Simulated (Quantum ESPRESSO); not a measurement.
# B K ELNES/XANES of YB2 (P6/mmm) from DFT, part 2 of 2

Aim: the near-edge shape at the B K edge of YB2 (P6/mmm), and what the core hole does to it.

Quantum ESPRESSO 7.5; X-ray absorption near-edge structure, plane-wave PAW LDA, one-electron final states by a Lanczos continued fraction.

So far. Step 8 (Spectrum with XCH, B atom 2): Main maxima below 24 eV (height): 6.7 eV (2.05), 8.4 eV (1.70), 9.4 eV (1.73), 10.6 eV (1.76) and 22.8 eV (0.88).  Step 8 (Spectrum with XCH, B atom 2): The total-energy difference is 189.96 eV. One term is added: -5.56 eV, since the hole is spin-paired here and a spin-polarised one costs that much less in the free atom (computed apart). The photon energy is then 184.40 eV.

### Step 11. Spectrum with FCH, B atom 2 (continued)

| E (eV) | first run | this run |
| --- | --- | --- |
| -2.0 | 0.04 | 0.04 |
| -1.0 | 0.06 | 0.06 |
| 0.0 | 0.19 | 0.20 |
| 1.0 | 0.30 | 0.29 |
| 2.0 | 0.66 | 0.53 |
| 3.0 | 0.91 | 0.89 |
| 4.0 | 1.01 | 0.96 |
| 5.0 | 1.40 | 1.31 |
| 6.0 | 1.80 | 1.74 |
| 7.0 | 1.97 | 2.02 |
| 8.0 | 1.64 | 1.65 |
| 9.0 | 1.66 | 1.64 |
| 10.0 | 1.56 | 1.57 |
| 11.0 | 1.41 | 1.59 |
| 12.0 | 1.02 | 1.02 |
| 13.0 | 0.92 | 0.94 |
| 14.0 | 0.75 | 0.80 |
| 15.0 | 0.65 | 0.66 |
| 16.0 | 0.64 | 0.66 |
| 17.0 | 0.43 | 0.46 |
| 18.0 | 0.40 | 0.40 |
| 19.0 | 0.44 | 0.44 |
| 20.0 | 0.42 | 0.41 |
| 21.0 | 0.52 | 0.50 |
| 22.0 | 0.79 | 0.74 |
| 23.0 | 0.87 | 0.87 |
| 24.0 | 0.84 | 0.81 |
| 25.0 | 0.73 | 0.78 |
| 26.0 | 0.47 | 0.51 |
| 27.0 | 0.38 | 0.37 |
| 28.0 | 0.47 | 0.46 |
| 29.0 | 0.62 | 0.60 |
| 30.0 | 0.50 | 0.51 |
| 31.0 | 0.56 | 0.55 |
| 32.0 | 0.49 | 0.48 |

The scaled spectrum changes by 4 % r.m.s. The highest intensity below 16 eV goes from 6.7 eV (2.05) to 6.8 eV (2.04).

The photon energy of the zero moves by -0.06 eV.

### Step 12. Reference energy of the supercell

The cell and mesh change for the next run, so it gets a reference energy of its own.

scf.in reads:

```
&control
   calculation='scf', prefix='x', pseudo_dir='../pp', outdir='tmp', tprnfor=.true.
/
&system
   ibrav=0, nat=6, ntyp=2, nbnd=21
   ecutwfc=57, ecutrho=350
   occupations='smearing', smearing='mv', degauss=0.015
/
&electrons
   conv_thr=6.0e-08, electron_maxstep=120
   mixing_beta=0.5
/
ATOMIC_SPECIES
Y 1.0 Y.lda-spn-kjpaw.UPF
B 1.0 B.lda-n-kjpaw.UPF
CELL_PARAMETERS angstrom
  3.30420000 0.00000000 0.00000000
  -1.65210000 2.86152114 0.00000000
  0.00000000 0.00000000 7.69300000
ATOMIC_POSITIONS crystal
Y    0.00000000 0.00000000 0.00000000
Y    0.00000000 0.00000000 0.50000000
B    0.66666667 0.33333333 0.25000000
B    0.66666667 0.33333333 0.75000000
B    0.33333333 0.66666667 0.25000000
B    0.33333333 0.66666667 0.75000000
K_POINTS automatic
9 9 4 0 0 0
```

On the command line:

```bash
OMP_NUM_THREADS=1 mpirun --oversubscribe --bind-to none -np 4 pw.x -nk 4 -in scf.in > scf.out
```

It took 13 s on 4 MPI ranks of Arm Neoverse V1, shared host; peak memory 0.13 GiB.

### Step 13. Supercell with XCH, B atom 2

A smaller cell brings the holes closer; here they are 3.3 Å apart.

Changed against the first core-hole run: supercell atoms from 18 to 6.

Changes to scf.in since step 12:

```diff
@@ -4,3 +4,3 @@
 &system
-   ibrav=0, nat=6, ntyp=2, nbnd=21
+   ibrav=0, nat=6, ntyp=3, nbnd=22
    ecutwfc=57, ecutrho=350
@@ -14,2 +14,3 @@
 Y 1.0 Y.lda-spn-kjpaw.UPF
+B0 1.0 B.lda-n-kjpaw-1sch.UPF
 B 1.0 B.lda-n-kjpaw.UPF
@@ -22,3 +23,3 @@
 Y    0.00000000 0.00000000 0.50000000
-B    0.66666667 0.33333333 0.25000000
+B0   0.66666667 0.33333333 0.25000000
 B    0.66666667 0.33333333 0.75000000
```

It took 36 s on 4 MPI ranks; peak memory 0.14 GiB; 2.4 min of CPU time.

### Step 14. Spectrum with XCH, B atom 2

Changed against the first core-hole run: supercell atoms from 18 to 6.

xspectra.in reads:

```
&input_xspectra
   calculation='xanes_dipole', edge='K'
   prefix='x', outdir='tmp', xiabs=2, xe0=12.3617
   xonly_plot=.false., x_save_file='xanes.sav'
   xniter=3000, xcheck_conv=20, xerror=0.005
   xcoordcrys=.false., xepsilon(1)=1, xepsilon(2)=0, xepsilon(3)=0
/
&plot
   xnepoint=413, xemin=-10, xemax=45, terminator=.true., cut_occ_states=.true.
   xgamma=0.4
/
&pseudos
   filecore='../B.wfc'
/
&cut_occ
   cut_desmooth=0.1, cut_stepl=0.05, cut_stepu=0.05, cut_ierror=1e-5
/
10 10 4 0 0 0
```

On the command line:

```bash
OMP_NUM_THREADS=1 mpirun --oversubscribe --bind-to none -np 4 xspectra.x -nk 4 -in xspectra.in > xspectra.out
```

Wall time 3.2 min (4 MPI ranks); peak memory 0.1 GiB; 13 min of CPU time.

These settings depart from the first run's and aren't meant as converged.

Against the first run the r.m.s. difference is 20 %. Another feature, at 10.3 eV (2.16), becomes the highest below 16 eV; the one at 6.7 eV (2.05) is now at 6.6 eV (2.01).

```
E (eV)  first run  this run
  -2.0       0.04      0.05
  -0.5       0.09      0.12
   1.0       0.30      0.44
   2.5       0.88      1.08
   4.0       1.01      1.15
   5.5       1.59      1.60
   7.0       1.97      1.90
   8.5       1.69      1.74
  10.0       1.56      2.13
  11.5       1.07      0.90
  13.0       0.92      0.44
  14.5       0.69      0.54
  16.0       0.64      0.40
  17.5       0.42      0.41
  19.0       0.44      0.43
  20.5       0.46      0.53
  22.0       0.79      1.08
  23.5       0.81      0.91
  25.0       0.73      0.54
  26.5       0.40      0.36
  28.0       0.47      0.51
  29.5       0.56      0.45
  31.0       0.56      0.54
```

### Step 15. With and without the hole

Both curves are counted from their own zero, so only the shift of weight within the empty states shows.

| E (eV) | no hole | XCH |
| --- | --- | --- |
| -2.0 | 0.03 | 0.04 |
| -1.0 | 0.05 | 0.06 |
| 0.0 | 0.18 | 0.19 |
| 1.0 | 0.22 | 0.30 |
| 2.0 | 0.28 | 0.66 |
| 3.0 | 0.52 | 0.91 |
| 4.0 | 0.54 | 1.01 |
| 5.0 | 0.62 | 1.40 |
| 6.0 | 0.76 | 1.80 |
| 7.0 | 1.03 | 1.97 |
| 8.0 | 1.35 | 1.64 |
| 9.0 | 1.51 | 1.66 |
| 10.0 | 1.29 | 1.56 |
| 11.0 | 1.78 | 1.41 |
| 12.0 | 1.77 | 1.02 |
| 13.0 | 1.51 | 0.92 |
| 14.0 | 1.52 | 0.75 |
| 15.0 | 1.35 | 0.65 |
| 16.0 | 1.34 | 0.64 |
| 17.0 | 0.93 | 0.43 |
| 18.0 | 0.65 | 0.40 |
| 19.0 | 0.59 | 0.44 |
| 20.0 | 0.54 | 0.42 |
| 21.0 | 0.51 | 0.52 |
| 22.0 | 0.66 | 0.79 |
| 23.0 | 0.94 | 0.87 |
| 24.0 | 0.92 | 0.84 |
| 25.0 | 1.22 | 0.73 |
| 26.0 | 0.90 | 0.47 |
| 27.0 | 0.61 | 0.38 |
| 28.0 | 0.59 | 0.47 |
| 29.0 | 0.76 | 0.62 |
| 30.0 | 0.81 | 0.50 |
| 31.0 | 0.60 | 0.56 |
| 32.0 | 0.65 | 0.49 |

With each curve scaled to its own mean, the area from −2 to 6 eV with the hole is 5.4 against 2.8, and the centre of weight from −1 to 20 eV moves by -2.2 eV: the hole pulls the absorber's empty states down.

### Step 16. Summary of results

| Item | Value |
| --- | --- |
| absorber and edge | B K, atom 2 of the ground-state input (counted from 1) |
| surroundings | 3 B at 1.91 Å (trigonal planar, site symmetry -6m2) |
| highest intensity below 16 eV | 6.7 eV above the zero, height 2.05 |
| photon energy of the zero, with the added terms | 184.4 eV (raw 190.0 eV; LDA puts this hole about 2 eV below PBE, itself good to a few eV) |

**Reading.** The B K edge of atom 2, with 3 B at 1.91 Å (trigonal planar, site symmetry -6m2), has its highest intensity of the first 16 eV at 6.7 eV above the zero, near 191 eV in photon energy (LDA puts this hole about 2 eV below PBE, itself good to a few eV), 2.0 times the mean level of the first 20 eV (Lorentzian half width 0.4 eV). With each curve scaled to its own mean, the area from −2 to 6 eV with the hole is 5.4 against 2.8, and the centre of weight from −1 to 20 eV moves by -2.2 eV: the hole pulls the absorber's empty states down. Changing the core hole to FCH alters the shape by 4 % r.m.s., so the result is insensitive to this choice. A cell with holes 3.3 Å apart changes the curve by 20 % r.m.s. (18 % after the best shift). At the B K edge of atom 2 polarisation matters most near 9.4 eV, where the curves differ by 1.5 on this scale. The holes are only 5.7 Å apart, so the shape is probably not converged with cell size; no larger cell was run here. The structure is a published determination, not relaxed.

[Logs are printed without paths, hosts, clocks, repeated set-up lines and the standing remarks that a program may print on its own settings, such as how far it seeks lower states.]

[Hosts, paths, dates, database ids (printed as entryN), source tags and the programs' standing remarks are cut or masked in the printed files.]

[Lists of maxima count a maximum above −3 eV only where it reaches 4 % of the highest in the window and stands out from its surroundings by 2 % of it (1.5 % where it reaches 55 %); shoulders and weaker maxima are passed over, and of the rest the first, up to two pre-edge ones and the few strongest are named.]
